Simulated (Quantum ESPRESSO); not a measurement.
# Calculated records

```xyz
2
Lattice="-2.164 0.000 2.164 0.000 2.164 2.164 -2.164 2.164 0.000" Properties=species:S:1:pos:R:3 pbc="T T T" subject="SiC (Moissanite 3C): modes at Γ and the response to a field" method="DFT LDA, scalar-relativistic, plane waves, GBRV ultrasoft pseudopotentials" program="Quantum ESPRESSO 7.5" settings_of_one_run="cutoff 55 Ry, 12×12×12 k-mesh, fixed occupations, response threshold 1.00e-18, field response on, q point (0, 0, 0)" notes="These are harmonic frequencies at zero temperature: anharmonic shifts and linewidths and thermal expansion are left out." space_group_after_relaxation="F-43m" volume_per_atom="10.1 Å³" gap_on_the_k_mesh="1.30 eV" highest_optical_zone_centre_mode_no_lo_to_term="798.4 cm⁻¹" highest_mode_moved_by_the_lo_to_term="973.8 cm⁻¹" mean_high_frequency_dielectric_constant="6.92" largest_born_charge_in_size_third_of_the_trace="2.73 e" mean_static_dielectric_constant="10.3" imaginary_optical_modes_at_the_zone_centre_no_q_mesh_in_this_session="none"
Si    0.000    0.000    0.000
C    -1.082    1.082    1.082
```

Wall times in the study that this comes from, which may hold more runs than are used here (LDA, SiC, 2 atoms), on shared hosts:

| program | run | k-mesh | cutoff | hardware | runs | wall time |
| --- | --- | --- | --- | --- | --- | --- |
| Quantum ESPRESSO's pw.x | SCF | 8×8×8 | 55 Ry | 4 MPI ranks of Arm Neoverse V1 | 1 | 2.1 s |
| Quantum ESPRESSO's pw.x | cell relaxation | 10×10×10 | 66 Ry | 4 MPI ranks of Arm Neoverse V1 | 1 | 12 s |
| Quantum ESPRESSO's pw.x | SCF | 12×12×12 | 55 Ry | 4 MPI ranks of Arm Neoverse V1 | 7 | 4.2 to 7.8 s each |
| Quantum ESPRESSO's ph.x | phonons by linear response | 12×12×12 | 55 Ry | 4 MPI ranks of Arm Neoverse V1 | 7 | 40 to 86 s each |
| Quantum ESPRESSO's dynmat.x | zone-centre modes, IR and Raman | 12×12×12 | 55 Ry | 1 thread of Arm Neoverse V1 | 2 | 0.47 s each |
| Quantum ESPRESSO's dynmat.x | zone-centre modes, IR and Raman (altered settings) | 12×12×12 | 55 Ry | 1 thread of Arm Neoverse V1 | 2 | 0.47 s each |

Each time is that of one step. Some steps read the files of earlier runs, which need not all be listed here.

[Host names and launcher messages were left out of these logs when they were recorded.]

[Logs are printed without paths, hosts, clocks, repeated set-up lines and the standing remarks that a program may print on its own settings, such as how far it seeks lower states.]

[Hosts, paths, dates, database ids (printed as entryN), source tags and the programs' standing remarks are cut or masked in the printed files.]
